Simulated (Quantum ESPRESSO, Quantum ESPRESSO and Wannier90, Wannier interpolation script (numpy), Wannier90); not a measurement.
## AlRh: Hall response under strain

Aim: follow the Hall conductivities of AlRh as the cell is strained.

Calculated with Quantum ESPRESSO and Wannier90; PBE, plane waves, spinors with spin–orbit coupling; Wannier interpolation.

**1. The starting structure**

The structure is cubic, space group Pm-3m (No. 221). The conventional cell has a = 2.977 Å, b = 2.977 Å, c = 2.977 Å, α = 90.00°, β = 90.00°, γ = 90.00°. Nearest to Al lie 8 Rh at 2.58 Å. Rh has 8 Al at 2.58 Å nearest. Farther neighbours are not listed.

The cell is taken from the Materials Project. The cell comes from a database of computed structures and need not be a phase that has been made.

**2. Self-consistent run, Quantum ESPRESSO**

Without spin–orbit coupling the spin Hall conductivity of a non-magnetic crystal vanishes, so the run uses two-component states. It also sets the energy scale for the windows of the Wannier step.

Contents of scf.in:

```
&control
  calculation = 'scf', prefix = 'w', outdir = './tmp', pseudo_dir = './pseudo'
/
&system
  ibrav = 0, nat = 2, ntyp = 2
  ecutwfc = 75
  occupations = 'smearing', smearing = 'fd', degauss = 0.003675
  nbnd = 37
  noncolin = .true., lspinorb = .true.
/
&electrons
  conv_thr = 1e-09, mixing_beta = 0.4, mixing_mode = 'plain', electron_maxstep = 100
/
CELL_PARAMETERS angstrom
 2.97732247 0.00000000 0.00000000
 0.00000000 2.97732247 0.00000000
 0.00000000 0.00000000 2.97732247
ATOMIC_SPECIES
 Al 1.0 Al.upf
 Rh 1.0 Rh.upf
ATOMIC_POSITIONS crystal
 Al 0.00000000 0.00000000 0.00000000
 Rh 0.50000000 0.50000000 0.50000000
K_POINTS automatic
 7 7 7 0 0 0
```

Started as:

```bash
OMP_NUM_THREADS=1 mpirun -n 4 pw.x -nk 4 -in scf.in > scf.out
```

Log:

```text
[excerpt: banner, timings and solver notes left out]
Program PWSCF v.7.5 starts
     bravais-lattice index     =            0
     lattice parameter (alat)  =       5.6263  a.u.
     unit-cell volume          =     178.1042 (a.u.)^3
     number of atoms/cell      =            2
     number of atomic types    =            2
     number of electrons       =        20.00
     number of Kohn-Sham states=           37
[...]
Called by electrons:
     Called by c_bands:
     Called by *egterg:
     Called by h_psi:
                                        0.00s GPU  (     225 calls)
     General routines
     Parallel routines
=------------------------------------------------------------------------------=
   JOB DONE.
=------------------------------------------------------------------------------=
=------------------------------------------------------------------------------=
   JOB DONE.
=------------------------------------------------------------------------------=
[key lines of the parts left out:]
!    total energy              =    -239.35497946 Ry
the Fermi energy is    17.1984 ev
convergence has been achieved in   9 iterations
```

It took 6.3 s on 4 MPI ranks of Intel Xeon 6975P-C (Granite Rapids), shared host; 24 s of CPU time.

Read from the output:

```yaml
fermi_energy: 17.20 eV
```

The run, held to time reversal, converged; its Fermi energy lies at 17.20 eV on this program's zero.

**3. States on the Wannier mesh**

This interface needs every point of a uniform mesh, without symmetry, and many empty states for the outer window.

Contents of nscf.in:

```
&control
  calculation = 'nscf', prefix = 'w', outdir = './tmp', pseudo_dir = './pseudo', verbosity = 'low'
/
&system
  ibrav = 0, nat = 2, ntyp = 2
  ecutwfc = 75
  occupations = 'smearing', smearing = 'fd', degauss = 0.003675
  nbnd = 62
  noncolin = .true., lspinorb = .true.
  nosym = .true., noinv = .true.
/
&electrons
  conv_thr = 1e-09, mixing_beta = 0.4, mixing_mode = 'plain', electron_maxstep = 100, diago_full_acc = .true.
/
CELL_PARAMETERS angstrom
 2.97732247 0.00000000 0.00000000
 0.00000000 2.97732247 0.00000000
 0.00000000 0.00000000 2.97732247
ATOMIC_SPECIES
 Al 1.0 Al.upf
 Rh 1.0 Rh.upf
ATOMIC_POSITIONS crystal
 Al 0.00000000 0.00000000 0.00000000
 Rh 0.50000000 0.50000000 0.50000000
K_POINTS crystal
125
 0.0000000000 0.0000000000 0.0000000000 0.00800000
 0.0000000000 0.0000000000 0.2000000000 0.00800000
 0.0000000000 0.0000000000 0.4000000000 0.00800000
 ... (the rest of the uniform mesh)
```

Started as:

```bash
OMP_NUM_THREADS=1 mpirun -n 4 pw.x -nk 4 -in nscf.in > nscf.out
```

Log:

```text
[excerpt: banner, timings and solver notes left out]
[banner, memory and clock lines left out]
     bravais-lattice index     =            0
     lattice parameter (alat)  =       5.6263  a.u.
     unit-cell volume          =     178.1042 (a.u.)^3
     number of atoms/cell      =            2
     number of atomic types    =            2
     number of electrons       =        20.00
     number of Kohn-Sham states=           62
     kinetic-energy cutoff     =      75.0000  Ry
     charge density cutoff     =     300.0000  Ry
[...]
Dense  grid:    15515 G-vectors     FFT dimensions: (  32,  32,  32)
     The potential is recalculated from file :
     ./tmp/w.save/charge-density
     Starting wfcs are   28 randomized atomic wfcs +   34 random wfcs
     Band Structure Calculation
     End of band structure calculation
     Number of k-points >= 100: set verbosity='high' to print the bands.
     the Fermi energy is    17.3389 ev
     (compare with:    17.1984 eV, computed in scf)
     XML data file, pseudopotentials, collected wavefunctions
                                        0.00s GPU  (    1244 calls)
                                        0.00s GPU  (    1244 calls)
```

Run time: 48 s. Hardware: 4 MPI ranks; 3.2 min of CPU time.

**4. Overlaps, projections and spin matrices**

Overlaps between neighbouring points give spreads and the position operator; the spin matrices serve the spin current.

Contents of pw2wan.in:

```
&inputpp
  outdir = './tmp', prefix = 'w', seedname = 'w'
  write_mmn = .true., write_amn = .true., write_spn = .true., spn_formatted = .true.
/
```

Started as:

```bash
OMP_NUM_THREADS=1 mpirun -n 4 pw2wannier90.x -in pw2wan.in > pw2wannier90.out
```

Log:

```text
[excerpt: banner, timings and solver notes left out]
[banner, memory and clock lines left out]
     Reading nscf_save data
     ./tmp/w.save/
     IMPORTANT: XC functional enforced from input :
     Exchange-correlation= PBE
                           (   1   4   3   4   0   0   0)
     Any further DFT definition will be discarded
     Please, verify this is what you really want
     Reading collected, re-writing distributed wavefunctions
      Spin CASE ( non-collinear )
  Wannier mode is: standalone
  -----------------
  *** Reading nnkp
  -----------------
[...]
0.000000    0.000000    0.000000  1  1  1    1.000000
[... cut ...]
  *** Compute  A projections
  Number of local k points =      125
  AMN calculated
  ---------------
  *** Compute  M
  ---------------
  Number of local k points =      125
  MMN calculated
  ------------------
  *** Compute  Spin
  ------------------
  Number of local k points =      125
  SPIN calculated
  *** Orbital terms are not computed
  *** SHC terms are not computed
  ----------------
  *** Write bands
  ----------------
  *** Plot info is not printed
  *** Parity info is not printed
  ------------
  *** Stop pp
  ------------
     Internal routines:
     Internal routines:
```

Run time: 12 s. Hardware: 4 MPI ranks; 49 s of CPU time.

**5. Wannier90**

The subspace is chosen for smoothness across the zone with the frozen states kept; with no localisation steps the functions are the projections of the trial orbitals on that subspace.

Contents of w.win:

```
num_wann = 26
num_bands = 54
exclude_bands = 1-8
dis_win_max = 52.07
dis_froz_max = 20.2
dis_num_iter = 100
dis_conv_tol = 1e-7
dis_mix_ratio = 0.8
num_iter = 0
conv_tol = 1e-6
conv_window = 4
num_print_cycles = 50
guiding_centres = true
spinors = true
spn_formatted = true
write_u_matrices = true
begin projections
f=0.000000,0.000000,0.000000:s;p
f=0.500000,0.500000,0.500000:s;p;d
end projections
begin unit_cell_cart
ang
 2.97732247 0.00000000 0.00000000
 0.00000000 2.97732247 0.00000000
 0.00000000 0.00000000 2.97732247
end unit_cell_cart
begin atoms_frac
Al 0.00000000 0.00000000 0.00000000
Rh 0.50000000 0.50000000 0.50000000
end atoms_frac
mp_grid = 5 5 5
begin kpoints
 0.0000000000 0.0000000000 0.0000000000
 0.0000000000 0.0000000000 0.2000000000
 0.0000000000 0.0000000000 0.4000000000
 ... (the rest of the uniform mesh)
end kpoints
```

Started as:

```bash
OMP_NUM_THREADS=1 mpirun -n 4 wannier90.x w > wannier90.out
```

Log:

```text
[excerpt: banners, tables of k-points and intermediate centres left out]
                                    SYSTEM
                                    ------
                              Lattice Vectors (Ang)
                    a_1     2.977322   0.000000   0.000000
                    a_2     0.000000   2.977322   0.000000
                    a_3     0.000000   0.000000   2.977322
                   Unit Cell Volume:      26.39232  (Ang^3)
                        Reciprocal-Space Vectors (Ang^-1)
                    b_1     2.110348   0.000000   0.000000
[...]
 All done: wannier90 exiting
```

Numbers from this step:

| Quantity | Value |
| --- | --- |
| gauge-invariant spread | 22.29 Å² |
| diagonal spread | 9.27e-5 Å² |
| off-diagonal spread | 15.58 Å² |
| total spread | 37.87 Å² |

Interpolated by postw90 (geninterp) along a path through the zone, the model misses the run's bands near the Fermi energy by 29 meV r.m.s. (98 meV at most).

**6. Sums over the zone**

The spin Berry curvature peaks sharply where spin–orbit coupling splits states near the Fermi energy, so the sum is repeated on finer meshes, and a temperature smooths the occupation step.

A script takes Wannier90's subspace and gauge as they are, with no iterations of its own, and reads the exact spin matrices. Pairs of states closer than 0.02 eV are damped in the spin and orbital sums (the key broadening serves the optics alone). Meshes are rounded to multiples of the Wannier mesh, and the results are averaged over the point group, which imposes its zeros and equalities. The key l_leaves_out drops the listed p shells from the orbital operator. 

Contents of berry.in:

```
seed = w
model = wannier90
reduce_mesh = true
fermi_energy = 17.19843
temperature = 300
threads = 4
electrons = 12
meshes = 35 35 35  70 70 70  105 105 105
outer_window = 6.21 52.07
frozen_window = 6.21 20.2
l_leaves_out = 4  # p shells of the metals
broadening = 0.05
```

Started as:

```bash
python berry.py berry.in
```

Log:

```text
Wannier interpolation of Berry-phase quantities

 bands 54, functions 26, k-points 125 (5 5 5), neighbours 6
 states in the outer window: 46 to 52; frozen: 12 to 14
 subspace: Omega_I = 22.2882 A^2 [...]; least singular value of the projections 2.06e-01; [...]; share on the trial orbitals 0.9777
 total spread 37.8682 A^2
   n      centre (A)                     spread (A^2)
   1    0.0000    0.0000    0.0000     1.5352
   2    0.0000    0.0000    0.0000     1.5352
   3    0.0000    0.0000    0.0000     1.5502
   4    0.0000    0.0000    0.0000     1.5502
   5    0.0000    0.0000    0.0000     1.5502
   6    0.0000    0.0000    0.0000     1.5502
[...]
sums are averaged over 96 operations of the point group (48 with time reversal)
 Fermi level of the model for 12 electrons at 300 K: 17.3029 eV (+104 meV from the typed one)
 model ready after 4 s

 anomalous Hall conductivity at the Fermi level (S/cm)
   mesh            T = 0: yz          zx          xy    |  T: yz          zx          xy       seconds   points summed
   35   35   35          0.0         0.0         0.0  |         0.0         0.0         0.0      12.1     42875
   70   70   70          0.0         0.0         0.0  |         0.0         0.0         0.0       4.3     15000
  105  105  105          0.0         0.0         0.0  |         0.0         0.0         0.0      10.0     35750
 mesh 35 35 35: spin Hall z:xy x:yz y:zx      24.1      24.1      24.1; orbital    1130.5    1130.5    1130.5; Nernst   0.000   0.000   0.000
 mesh 70 70 70: spin Hall z:xy x:yz y:zx      22.8      22.8      22.8; orbital    1130.2    1130.2    1130.2; Nernst   0.000   0.000   0.000
 mesh 105 105 105: spin Hall z:xy x:yz y:zx      23.3      23.3      23.3; orbital    1129.8    1129.8    1129.8; Nernst   0.000   0.000   0.000
 largest part removed by the averaging on the shifted mesh 35 35 35 (noise of model and mesh): ahc 0, shc 1, ohc 14

 at the Fermi level, T = 300 K: states below 12.000, density of states 0.459 /eV a cell
[...]
plasma energies xx yy zz (eV):    4.961    4.961    4.961
[...]
spin Hall conductivity ((hbar/e) S/cm); rows current, columns field
   x         0.0        0.0        0.0
             0.0        0.0       23.3
             0.0      -23.3        0.0
   y         0.0        0.0      -23.3
             0.0        0.0        0.0
            23.3        0.0        0.0
   z         0.0       23.3        0.0
           -23.3        0.0        0.0
             0.0        0.0        0.0
 orbital (atom-centred) Hall conductivity ((hbar/e) S/cm); rows current, columns field
   x         0.0        0.0        0.0
             0.0        0.0     1129.8
             0.0    -1129.8        0.0
   y         0.0        0.0    -1129.8
             0.0        0.0        0.0
          1129.8        0.0        0.0
   z         0.0     1129.8        0.0
         -1129.8        0.0        0.0
             0.0        0.0        0.0
[...]
done after 30 s
```

It took 31 s on 4 threads; peak memory 0.4 GiB.

Counting electrons on the dense mesh moves the Fermi energy by +104 meV from the typed one; the mesh and smearing of the self-consistent run and the miss of the model all enter. All sums of the script use the moved value.

The model follows the run's bands within 1.5 eV of the Fermi energy to 29 meV r.m.s. and 98 meV at worst, inside the 50 and 400 meV that were set as limits.

On the meshes from coarse to fine the spin Hall component z:xy at 300 K reads 24, 23 and 23 (hbar/e) S/cm. The value is small, and the last step changes it by about 0.5.

T = 300 K, mesh [105, 105, 105]. Spin Hall conductivity, z:xy = x:yz = y:zx against shift of the Fermi energy, zero at the neutral filling:

shift of the Fermi energy (eV), spin Hall conductivity, z:xy = x:yz = y:zx ((hbar/e) S/cm) and a bar from the least value:
```
    -1.50         41 ############
    -1.40         34 ##########
    -1.35         32 ##########
    -1.25         28 #########
    -1.20         27 #########
    -1.10         28 #########
    -1.00         31 ##########
    -0.95         34 ##########
    -0.85         44 ############
    -0.75         61 ###############
    -0.70         76 ##################
    -0.60        122 ###########################
    -0.55        139 ##############################
    -0.45        121 ###########################
    -0.35         89 #####################
    -0.30         76 ##################
    -0.20         55 ##############
    -0.10         37 ###########
    -0.05         30 ##########
     0.00         23 ########
     0.05         17 #######
     0.10         12 ######
     0.20          2 ####
     0.30         -5 ###
     0.35         -9 ##
     0.45        -14 #
     0.55        -20 
     0.60        -21 
     0.70        -22 
     0.75        -20 
     0.85         -5 ###
     0.95         18 ########
     1.00         30 ##########
     1.10         50 #############
     1.20         62 ################
     1.25         66 ################
     1.35         70 #################
     1.40         71 #################
     1.50         71 #################
```

**7. SCF on spinors, Quantum ESPRESSO**

The cell is changed (axial strain -0.040, counted from the unstrained cell), and the chain is run anew.

The cell differs from the one that the last finished run ended in (a 2.977 → 3.039 Å, b 2.977 → 3.039 Å, c 2.977 → 2.858 Å).

scf.in, as its differences from that of step 2:

```diff
@@ -14,5 +14,5 @@
 CELL_PARAMETERS angstrom
- 2.97732247 0.00000000 0.00000000
- 0.00000000 2.97732247 0.00000000
- 0.00000000 0.00000000 2.97732247
+ 3.03871702 0.00000000 0.00000000
+ 0.00000000 3.03871702 0.00000000
+ 0.00000000 0.00000000 2.85822957
 ATOMIC_SPECIES
```

Started as:

```bash
OMP_NUM_THREADS=1 mpirun -n 4 pw.x -nk 4 -in scf.in > scf.out
```

Log:

```text
[excerpt: banner, timings and solver notes left out]
[banner, memory and clock lines left out]
     bravais-lattice index     =            0
     lattice parameter (alat)  =       5.7423  a.u.
     unit-cell volume          =     178.1042 (a.u.)^3
     number of atoms/cell      =            2
     number of atomic types    =            2
     number of electrons       =        20.00
     number of Kohn-Sham states=           37
[...]
The total energy is F=E-TS. E is the sum of the following terms:
     one-electron contribution =     -92.21597641 Ry
     hartree contribution      =      57.80270099 Ry
     xc contribution           =     -40.25168941 Ry
     ewald contribution        =    -164.68554878 Ry
     convergence has been achieved in   9 iterations
     XML data file, charge density, pseudopotentials, collected wavefunctions
                                        0.00s GPU  (     396 calls)
                                        0.00s GPU  (     396 calls)
[key lines of the parts left out:]
!    total energy              =    -239.35113368 Ry
the Fermi energy is    17.2155 ev
```

Wall time 10 s (4 MPI ranks).

This step gave:

```
Fermi energy : 17.22 eV
```

The run, held to time reversal, converged; its Fermi energy lies at 17.22 eV on this program's zero.

**8. Wannier90**

Wannier90 is run for this member, with no localisation steps.

w.win, as its differences from that of step 5:

```diff
@@ -3,4 +3,4 @@
 exclude_bands = 1-8
-dis_win_max = 52.07
-dis_froz_max = 20.2
+dis_win_max = 52.33
+dis_froz_max = 20.22
 dis_num_iter = 100
@@ -22,5 +22,5 @@
 ang
- 2.97732247 0.00000000 0.00000000
- 0.00000000 2.97732247 0.00000000
- 0.00000000 0.00000000 2.97732247
+ 3.03871702 0.00000000 0.00000000
+ 0.00000000 3.03871702 0.00000000
+ 0.00000000 0.00000000 2.85822957
 end unit_cell_cart
```

Started as:

```bash
OMP_NUM_THREADS=1 mpirun -n 4 wannier90.x w > wannier90.out
```

Log:

```text
[excerpt: banners, tables of k-points and intermediate centres left out]
                                    SYSTEM
                                    ------
                              Lattice Vectors (Ang)
                    a_1     3.038717   0.000000   0.000000
                    a_2     0.000000   3.038717   0.000000
                    a_3     0.000000   0.000000   2.858230
                   Unit Cell Volume:      26.39232  (Ang^3)
                        Reciprocal-Space Vectors (Ang^-1)
                    b_1     2.067710   0.000000   0.000000
[...]
 All done: wannier90 exiting
```

Numbers from this step:

* gauge-invariant spread: 22.33 Å²
* diagonal spread: 7.87e-5 Å²
* off-diagonal spread: 15.65 Å²
* total spread: 37.98 Å²

Interpolated by postw90 (geninterp) along a path through the zone, the model misses the run's bands near the Fermi energy by 30 meV r.m.s. (89 meV at most).

(Part 1 of 2 ends here.)

[Logs and program files are shortened in this print: banners, set-up blocks, solver, clock and traceback lines can be left out without a mark of their own.]

[Logs are printed without paths, hosts, clocks, repeated set-up lines and the standing remarks that a program may print on its own settings, such as how far it seeks lower states.]

[Hosts, paths, dates, database ids (printed as entryN), source tags and the programs' standing remarks are cut or masked in the printed files.]

[Where a cell is said to come from a database of computed structures, the database is the Materials Project.]

[Lattice constants of own cells that a recipe calls measured were typed without a cited source.]
